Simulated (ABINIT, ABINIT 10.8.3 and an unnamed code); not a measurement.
# MgF2 (Sellaite): one GW calculation in two programs

Wanted: a cross-check of GW on MgF2 (Sellaite) between programs and kinds of potentials.

Program: ABINIT 10.8.3 and the unnamed code. Level of theory: PBEsol and many-body steps on it, plane waves. Results are calculated unless marked as measured.

## (1) The structure

It takes space group P4_2/mnm (No. 136, tetragonal). Conventional cell: a = 4.625 Å, b = 4.625 Å, c = 3.052 Å, α = 90.00°, β = 90.00°, γ = 90.00°. Nearest to Mg lie 6 F at 1.98 to 2.00 Å. Nearest to F lie 3 Mg at 1.98 to 2.00 Å. Farther neighbours and most contacts between anions are not listed.

Structure file:

```cif
data_structure
_symmetry_space_group_name_H-M 'P4_2/mnm'
_symmetry_Int_Tables_number 136
_cell_length_a 4.6250
_cell_length_b 4.6250
_cell_length_c 3.0520
_cell_angle_alpha 90.000
_cell_angle_beta 90.000
_cell_angle_gamma 90.000
_cell_volume 65.28
loop_
_atom_site_label
_atom_site_type_symbol
_atom_site_symmetry_multiplicity
_atom_site_Wyckoff_symbol
_atom_site_fract_x
_atom_site_fract_y
_atom_site_fract_z
_atom_site_occupancy
Mg1 Mg 2 a 0.00000 0.00000 0.00000 1
F1 F 4 f 0.30300 0.30300 0.00000 1
```

The cell and positions come from the Crystallography Open Database and are kept as given unless a step says otherwise.

## (2) Empty states on the mesh, 2×2×4 mesh, 138 bands

This step: ABINIT 10.8.3; DFT, PBEsol, plane waves, norm-conserving pseudopotentials.

The sums over transitions need many empty states on a uniform mesh; this step solves for them.

Contents of run.abi:

```
acell 3*1.0 Angstrom
rprim 
  4.625000000000 0.000000000000 0.000000000000
  0.000000000000 4.625000000000 0.000000000000
  0.000000000000 0.000000000000 3.052000000000
ntypat 2
znucl 12 9
natom 6
typat 1 1 2 2 2 2
xred 
  0.000000000000 0.000000000000 0.000000000000
  0.500000000000 0.500000000000 0.500000000000
  0.303000000000 0.303000000000 0.000000000000
  0.197000000000 0.803000000000 0.500000000000
  0.697000000000 0.697000000000 0.000000000000
  0.803000000000 0.197000000000 0.500000000000
pp_dirpath "pseudos"
pseudos "Mg.upf, F.upf"
ecut 38
ngkpt 2 2 4
nshiftk 1
shiftk 0 0 0
kptopt 1
chksymbreak 0
irdden 1
istwfk *1
nband 138
prtvol 0
optdriver 6
gwr_task "HDIAGO"
paral_kgb 0
occopt 1
indata_prefix "in"
outdata_prefix "out"
tmpdata_prefix "tmp"
```

Started as:

```sh
$ OMP_NUM_THREADS=1 mpirun -n 4 abinit run.abi > log
```

The program printed:

```text
.Version 10.8.3 of ABINIT. v10.8.2 released Aug 2026.

 Symmetries : space group P4_2/m n m (#136); Bravais tP (primitive tetrag.)
[... echo of the input left out ...]
== DATASET  1 ==================================================================
-   mpi_nproc: 4, omp_nthreads: 1 (-1 if OMP is not activated)

--- !DatasetInfo
iteration_state: {dtset: 1, }
dimensions: {natom: 6, nkpt: 9, mband: 138, nsppol: 1, nspinor: 1, nspden: 1, mpw: 4960, }
cutoff_energies: {ecut:  38.0, pawecutdg:  -1.0, }
[...]
Direct band gap semiconductor
 Fundamental gap:     6.970 (eV)
   VBM:    -0.021 (eV) at k: [ 0.0000E+00,  0.0000E+00,  0.0000E+00]
   CBM:     6.950 (eV) at k: [ 0.0000E+00,  0.0000E+00,  0.0000E+00]
 Direct gap:         6.970 (eV) at k: [ 0.0000E+00,  0.0000E+00,  0.0000E+00]

== END DATASET(S) ==============================================================
================================================================================

 -outvars: echo values of variables after computation  --------
           etotal      0.0000000000E+00
            nband         138
             nkpt           9
          spgroup         136
 [... the other variables as echoed above ...]

 Calculation completed.
```

Elapsed: 5.8 min, on 4 MPI ranks of Arm Neoverse N1, shared host; peak memory 5.4 GiB.

This step gave:

```yaml
gap: 6.970 eV
k_of_the_valence_top: 0, 0, 0
k_of_the_conduction_bottom: 0, 0, 0
least_direct_gap: 6.970 eV
k_points_computed: 9
lowest_point_of_the_top_converged_band_above_the_valence_top: 76.0978 eV
```

On this mesh the gap is 6.970 eV.

The density comes from a self-consistent run that is not shown.

## (3) Screening, 2×2×4 mesh, 67 bands, screening to 114.3 eV

The RPA dielectric matrix is built and inverted for each q.

This step: RPA screening on PBEsol, plane waves, norm-conserving pseudopotentials.

Edit run.abi of step 2 so:

```diff
@@ -24,10 +24,11 @@
 chksymbreak 0
-irdden 1
 istwfk *1
-nband 138
-prtvol 0
-optdriver 6
-gwr_task "HDIAGO"
-paral_kgb 0
 occopt 1
+irdwfk 1
+optdriver 3
+nband 67
+ecuteps 4.2
+inclvkb 2
+awtr 1
+symchi 1
 indata_prefix "in"
```

The program printed:

```text
.Version 10.8.3 of ABINIT. v10.8.2 released Aug 2026.

 Symmetries : space group P4_2/m n m (#136); Bravais tP (primitive tetrag.)
[... echo of the input left out ...]
== DATASET  1 ==================================================================
-   mpi_nproc: 4, omp_nthreads: 1 (-1 if OMP is not activated)

--- !DatasetInfo
iteration_state: {dtset: 1, }
dimensions: {natom: 6, nkpt: 9, mband: 67, nsppol: 1, nspinor: 1, nspden: 1, mpw: 4960, }
cutoff_energies: {ecut:  38.0, pawecutdg:  -1.0, }
electrons: {nelect:   4.80000000E+01, charge:   0.00000000E+00, occopt:   1.00000000E+00, tsmear:   1.00000000E-02, }

 SCREENING: Calculation of the susceptibility and dielectric matrices

 Based on a program developped by R.W. Godby, V. Olevano, G. Onida, and L. Reining.
 Incorporated in ABINIT by V. Olevano, G.-M. Rignanese, and M. Torrent.
.Using double precision arithmetic ; gwpc =  8

[... cell and pseudopotentials left out ...]
--------------------------------------------------------------------------------

 ==== K-mesh for the wavefunctions ====
 Number of points in the irreducible wedge :     9
[... list of points left out ...]
 Together with 16 symmetry operations and time-reversal symmetry
 yields    16 points in the full Brillouin Zone.

 ==== Q-mesh for the screening function ====
 Number of points in the irreducible wedge :     9
[... list of points left out ...]
 Together with 16 symmetry operations and time-reversal symmetry
 yields    16 points in the full Brillouin Zone.

 setmesh: FFT mesh size selected  =    36x   36x   24
          total number of points  =        31104

 vcoul_init : cutoff-mode = AUXILIARY_FUNCTION
 q-points for optical limit:   1
     1)      0.000010    0.000020    0.000030

- screening: taking advantage of time-reversal symmetry
- Maximum band index for partially occupied states nbvw = 24
- Remaining bands to be divided among processors   nbcw = 43
- Number of bands treated by each node ~10

 Number of electrons calculated from density =   48.0000; Expected =   48.0000
 average of density, n =  0.108952
 r_s =    1.2988
 omega_plasma =   31.8401 [eV]

 calculating chi0 at frequencies [eV] :
  1    0.000000E+00    0.000000E+00
  2    0.000000E+00    3.184006E+01

--------------------------------------------------------------------------------
  q-point number  1        q = ( 0.000000, 0.000000, 0.000000) [r.l.u.]
--------------------------------------------------------------------------------
[... chi0 elements left out ...]
 For q-point:  0.000010 0.000020 0.000030
  dielectric constant =   1.9492
  dielectric constant without local fields =   2.0268

  Average fulfillment of the sum rule on Im[epsilon] for q-point    1 :     27.93  [%]
[... wings left out ...]
  q-point number  2        q = ( 0.500000, 0.000000, 0.000000) [r.l.u.]
--------------------------------------------------------------------------------
[... chi0 elements left out ...]
  Average fulfillment of the sum rule on Im[epsilon] for q-point    2 :     35.57  [%]

 [... 7 further q-points ...]
```

Wall time 37 s (4 MPI ranks); peak memory 1.1 GiB; 2.4 min of CPU time.

Numbers from this step:

```
ε∞ with local fields, on this mesh, along the program's q direction : 1.949
the same without local fields                                       : 2.027
plasma frequency                                                    : 31.84 eV
plane waves in the screening matrix                                 : 181
```

Local fields lower ε∞ by 4 %. On a Γ-centred mesh this coarse the value itself is usually too large, while a short band sum pulls it down.

## (4) ABINIT, norm-conserving, Godby-Needs plasmon pole

The self-energy is evaluated for the states that the input lists, and the levels follow from it, in one-shot runs by the linearised quasiparticle equation.

This step: G0W0 on PBEsol, plane waves, norm-conserving pseudopotentials.

Edit run.abi of step 3 so:

```diff
@@ -27,8 +27,15 @@
 irdwfk 1
-optdriver 3
+optdriver 4
 nband 67
+gwcalctyp 0
+ecutsigx 38
+symsigma 1
+nkptgw 1
+kptgw 
+  0.0000000000 0.0000000000 0.0000000000
+bdgw 
+  22 27
 ecuteps 4.2
-inclvkb 2
-awtr 1
-symchi 1
+irdscr 1
+ppmodel 1
 indata_prefix "in"
```

The program printed:

```text
.Version 10.8.3 of ABINIT. v10.8.2 released Aug 2026.

 Symmetries : space group P4_2/m n m (#136); Bravais tP (primitive tetrag.)
[... echo of the input left out ...]
== DATASET  1 ==================================================================
-   mpi_nproc: 4, omp_nthreads: 1 (-1 if OMP is not activated)

--- !DatasetInfo
iteration_state: {dtset: 1, }
dimensions: {natom: 6, nkpt: 9, mband: 67, nsppol: 1, nspinor: 1, nspden: 1, mpw: 4960, }
cutoff_energies: {ecut:  38.0, pawecutdg:  -1.0, }
electrons: {nelect:   4.80000000E+01, charge:   0.00000000E+00, occopt:   1.00000000E+00, tsmear:   1.00000000E-02, }

 SIGMA: Calculation of the GW corrections

 Based on a program developped by R.W. Godby, V. Olevano, G. Onida, and L. Reining.
 Incorporated in ABINIT by V. Olevano, G.-M. Rignanese, and M. Torrent.
.Using double precision arithmetic ; gwpc =  8

[... cell and pseudopotentials left out ...]
--------------------------------------------------------------------------------

 ==== K-mesh for the wavefunctions ====
 Number of points in the irreducible wedge :     9
[... list of points left out ...]
 Together with 16 symmetry operations and time-reversal symmetry
 yields    16 points in the full Brillouin Zone.

 ==== Q-mesh for screening function ====
 Number of points in the irreducible wedge :     9
[... list of points left out ...]
 Together with 16 symmetry operations and time-reversal symmetry
 yields    16 points in the full Brillouin Zone.

 vcoul_init : cutoff-mode = AUXILIARY_FUNCTION
 q-points for optical limit:   1
     1)      0.000010    0.000020    0.000030
 setmesh: FFT mesh size selected  =    50x   50x   36
          total number of points  =        90000

 Number of electrons calculated from density =   48.0000; Expected =   48.0000
 average of density, n =  0.108952
 r_s =    1.2988
 omega_plasma =   31.8401 [eV]

 === KS Band Gaps ===
  >>>> For spin  1
   Minimum direct gap =   6.9702 [eV], located at k-point      :   0.0000  0.0000  0.0000
   Fundamental gap    =   6.9702 [eV], Top of valence bands at :   0.0000  0.0000  0.0000
                                       Bottom of conduction at :   0.0000  0.0000  0.0000
 SIGMA fundamental parameters:
 PLASMON POLE MODEL  1
 number of plane-waves for SigmaX                 4905
 number of plane-waves for SigmaC and W            181
 number of plane-waves for wavefunctions          4905
 number of bands                                    67
 number of independent spin polarizations            1
 number of spinorial components                      1
 number of k-points in IBZ                           9
 number of q-points in IBZ                           9
 number of symmetry operations                      16
 number of k-points in BZ                           16
 number of q-points in BZ                           16
 number of frequencies for dSigma/dE                 9
 frequency step for dSigma/dE [eV]                0.25
 number of omega for Sigma on real axis              0
 max omega for Sigma on real axis  [eV]           0.00
 zcut for avoiding poles [eV]                     0.10

 EPSILON^-1 parameters (SCR file):
 dimension of the eps^-1 matrix on file            181
 dimension of the eps^-1 matrix used               181
 number of plane-waves for wavefunctions          4905
 number of bands                                    67
 number of q-points in IBZ                           9
 number of frequencies                               2
 number of real frequencies                          1
 number of imag frequencies                          1

 matrix elements of self-energy operator (all in [eV])

 Perturbative Calculation

--- !SelfEnergy_ee
iteration_state: {dtset: 1, }
kpoint     : [   0.000,    0.000,    0.000, ]
spin       : 1
KS_gap     :    6.970
QP_gap     :   11.370
Delta_QP_KS:    4.400
data: !SigmaeeData |
     Band     E0 <VxcDFT>   SigX SigC(E0)      Z dSigC/dE  Sig(E)    E-E0       E
       22  -0.351 -22.895 -30.677   4.927   0.834  -0.199 -25.275  -2.380  -2.731
       23  -0.351 -22.895 -30.677   4.927   0.834  -0.199 -25.275  -2.380  -2.731
       24  -0.021 -22.939 -30.833   5.026   0.833  -0.201 -25.326  -2.387  -2.408
       25   6.950 -11.307  -6.574  -2.497   0.900  -0.111  -9.294   2.013   8.962
       26  12.066 -10.490  -5.054  -2.735   0.899  -0.112  -8.062   2.428  14.494
       27  12.066 -10.490  -5.054  -2.735   0.899  -0.112  -8.062   2.428  14.494

== END DATASET(S) ==============================================================
================================================================================

 -outvars: echo values of variables after computation  --------
           etotal      0.0000000000E+00
            nband          67
             nkpt           9
          spgroup         136
 [... the other variables as echoed above ...]

 Calculation completed.
```

Wall time 6.7 s (4 MPI ranks); peak memory 0.81 GiB; 27 s of CPU time.

This step gave:

```yaml
g0w0_gap_on_the_points_computed: 11.37 eV
starting_gap_on_the_mesh: 6.970 eV
k_of_the_valence_top: 0, 0, 0
k_of_the_conduction_bottom: 0, 0, 0
z_at_the_valence_top: 0.833
z_at_the_conduction_bottom: 0.9
least_direct_g0w0_gap_on_the_computed_points: 11.37 eV
```

The gap on the mesh goes from 6.97 eV to 11.37 eV, a correction of +4.40 eV.

## (5) Screening, 2×2×4 mesh, 67 bands, screening to 114.3 eV

This step: RPA screening on PBEsol, plane waves, norm-conserving pseudopotentials.

Edit run.abi of step 4 so:

```diff
@@ -27,15 +27,14 @@
 irdwfk 1
-optdriver 4
+optdriver 3
 nband 67
-gwcalctyp 0
-ecutsigx 38
-symsigma 1
-nkptgw 1
-kptgw 
-  0.0000000000 0.0000000000 0.0000000000
-bdgw 
-  22 27
 ecuteps 4.2
-irdscr 1
-ppmodel 1
+inclvkb 2
+awtr 1
+symchi 1
+gwcalctyp 2
+nfreqre 16
+freqremax 40 eV
+nfreqim 8
+spmeth 1
+nomegasf 120
 indata_prefix "in"
```

The program printed:

```text
.Version 10.8.3 of ABINIT. v10.8.2 released Aug 2026.

 Symmetries : space group P4_2/m n m (#136); Bravais tP (primitive tetrag.)
[... echo of the input left out ...]
== DATASET  1 ==================================================================
-   mpi_nproc: 4, omp_nthreads: 1 (-1 if OMP is not activated)

--- !DatasetInfo
iteration_state: {dtset: 1, }
dimensions: {natom: 6, nkpt: 9, mband: 67, nsppol: 1, nspinor: 1, nspden: 1, mpw: 4960, }
cutoff_energies: {ecut:  38.0, pawecutdg:  -1.0, }
electrons: {nelect:   4.80000000E+01, charge:   0.00000000E+00, occopt:   1.00000000E+00, tsmear:   1.00000000E-02, }

 SCREENING: Calculation of the susceptibility and dielectric matrices

 Based on a program developped by R.W. Godby, V. Olevano, G. Onida, and L. Reining.
 Incorporated in ABINIT by V. Olevano, G.-M. Rignanese, and M. Torrent.
.Using double precision arithmetic ; gwpc =  8

[... cell and pseudopotentials left out ...]
--------------------------------------------------------------------------------

 ==== K-mesh for the wavefunctions ====
 Number of points in the irreducible wedge :     9
[... list of points left out ...]
 Together with 16 symmetry operations and time-reversal symmetry
 yields    16 points in the full Brillouin Zone.

 ==== Q-mesh for the screening function ====
 Number of points in the irreducible wedge :     9
[... list of points left out ...]
 Together with 16 symmetry operations and time-reversal symmetry
 yields    16 points in the full Brillouin Zone.

 setmesh: FFT mesh size selected  =    36x   36x   24
          total number of points  =        31104

 vcoul_init : cutoff-mode = AUXILIARY_FUNCTION
 q-points for optical limit:   1
     1)      0.000010    0.000020    0.000030

- screening: taking advantage of time-reversal symmetry
- Maximum band index for partially occupied states nbvw = 24
- Remaining bands to be divided among processors   nbcw = 43
- Number of bands treated by each node ~10

 Number of electrons calculated from density =   48.0000; Expected =   48.0000
 average of density, n =  0.108952
 r_s =    1.2988
 omega_plasma =   31.8401 [eV]

 calculating chi0 at frequencies [eV] :
  1    0.000000E+00    0.000000E+00
  2    2.666667E+00    0.000000E+00
  3    5.333333E+00    0.000000E+00
[...]
23    0.000000E+00    8.109110E+01
 24    0.000000E+00    1.141771E+02

--------------------------------------------------------------------------------
  q-point number  1        q = ( 0.000000, 0.000000, 0.000000) [r.l.u.]
--------------------------------------------------------------------------------
[... chi0 elements left out ...]
  [... further frequencies ...]

 No. of calculated frequencies >  15, stop printing
 For q-point:  0.000010 0.000020 0.000030
  dielectric constant =   1.9505
  dielectric constant without local fields =   2.0282

  Average fulfillment of the sum rule on Im[epsilon] for q-point    1 :     27.93  [%]
[... wings left out ...]
  q-point number  2        q = ( 0.500000, 0.000000, 0.000000) [r.l.u.]
--------------------------------------------------------------------------------
[... chi0 elements left out ...]
  [... further frequencies ...]

 No. of calculated frequencies >  15, stop printing
  Average fulfillment of the sum rule on Im[epsilon] for q-point    2 :     35.57  [%]

 [... 7 further q-points ...]
```

Run time: 44 s. Hardware: 4 MPI ranks; peak memory 1.3 GiB; 2.9 min of CPU time.

Numbers from this step:

| Property | Result |
| --- | --- |
| ε∞ with local fields, on this mesh, along the program's q direction | 1.950 |
| the same without local fields | 2.028 |
| plasma frequency | 31.84 eV |
| plane waves in the screening matrix | 181 |

(Part 1 of 2 ends here.)

[Paths, hosts, dates, memory and timing lines, banners, echoed tables and standing remarks are left out of the program output.]

[Logs are printed without paths, hosts, clocks, repeated set-up lines and the standing remarks that a program may print on its own settings, such as how far it seeks lower states.]

[Runs of the session that timed out or met a known fault of the program may be left out.]

[Hosts, paths, dates, database ids (printed as entryN), source tags and the programs' standing remarks are cut or masked in the printed files.]

[G0W0 gaps are taken among the corrected bands and points alone; a level outside them can change the order at an edge.]

[Where the unnamed code stands beside ABINIT at settings called matched, ABINIT's density can come from a denser mesh and the files from another edition; pairs whose starting gaps differed by over 0.03 eV were left out, so agreement reads better than it is.]
